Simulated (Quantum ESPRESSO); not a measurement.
# CdF2: electronic free energy of the static lattice less the lowest against volume, fitted and tested on a withheld row

System: CdF2, 1 Cd and 2 F in the cell, space group Fm-3m. From the study “CdF2 (Fm-3m): a mode Grüneisen parameter, worked out”.

Method: DFT LDA, scalar-relativistic, plane waves, PseudoDojo norm-conserving pseudopotentials (Quantum ESPRESSO 7.5). Settings shared by all rows: cutoff 112 Ry, 8×8×8 k-mesh, fixed occupations, SCF threshold 1.00e-12 Ry.

Each row is one run; the cell is scaled evenly and the fractional positions agree within 0.0002.

Results; the value marked ? is withheld (times on 4 MPI ranks of Intel Xeon Platinum 8488C (Sapphire Rapids), shared host):

| volume (Å³/atom) | electronic free energy of the static lattice less the lowest (meV/atom) | time |
| --- | --- | --- |
| 11.649 | 19.98 | 17 s |
| 12.02 | ? | 16 s |
| 12.392 | 0.00 | 16 s |
| 12.764 | 4.14 | 17 s |
| 13.136 | 15.70 | 18 s |

**Question.** Choose a law, fit it, and give the withheld electronic free energy of the static lattice less the lowest (volume = 12.02 Å³/atom).

**Law.** Energy against volume follows the Birch–Murnaghan form, which is a polynomial in the Eulerian strain: second order (which fixes B′ at 4), a parabola in t = (V/12.392)^(−2/3) − 1. In symbols, E = c0 + c1 t + c2 t², with electronic free energy of the static lattice less the lowest in meV/atom.

**Fit.** Least squares on 4 rows gives c0 = 0.048414, c1 = 9.2883 and c2 = 11030.3.

| volume (Å³/atom) | t | computed | fit | computed − fit |
| --- | --- | --- | --- | --- |
| 11.649 | 0.042082 | 19.98 | 19.973 | 0.007 |
| 12.392 | 0 | 0.00 | 0.048 | -0.048 |
| 12.764 | -0.019525 | 4.14 | 4.072 | 0.068 |
| 13.136 | -0.038125 | 15.70 | 15.727 | -0.027 |

The slope vanishes at t = -4.21e-4, so the minimum lies at V = 12.392 × (1 + t)^(−3/2) = 12.4 Å³/atom. There B = V d²E/dV² = (4/9)(1 + t)² (d²E/dt²) / V = 127 GPa.

**Prediction.** At volume = 12.02 Å³/atom, t = 0.020527, so the law predicts 4.887 meV/atom. The computed value is 4.71 meV/atom, 0.177 below the prediction. The row lies between fitted rows, so this is an interpolation.

[Hosts, paths, dates, database ids (printed as entryN), source tags and the programs' standing remarks are cut or masked in the printed files.]
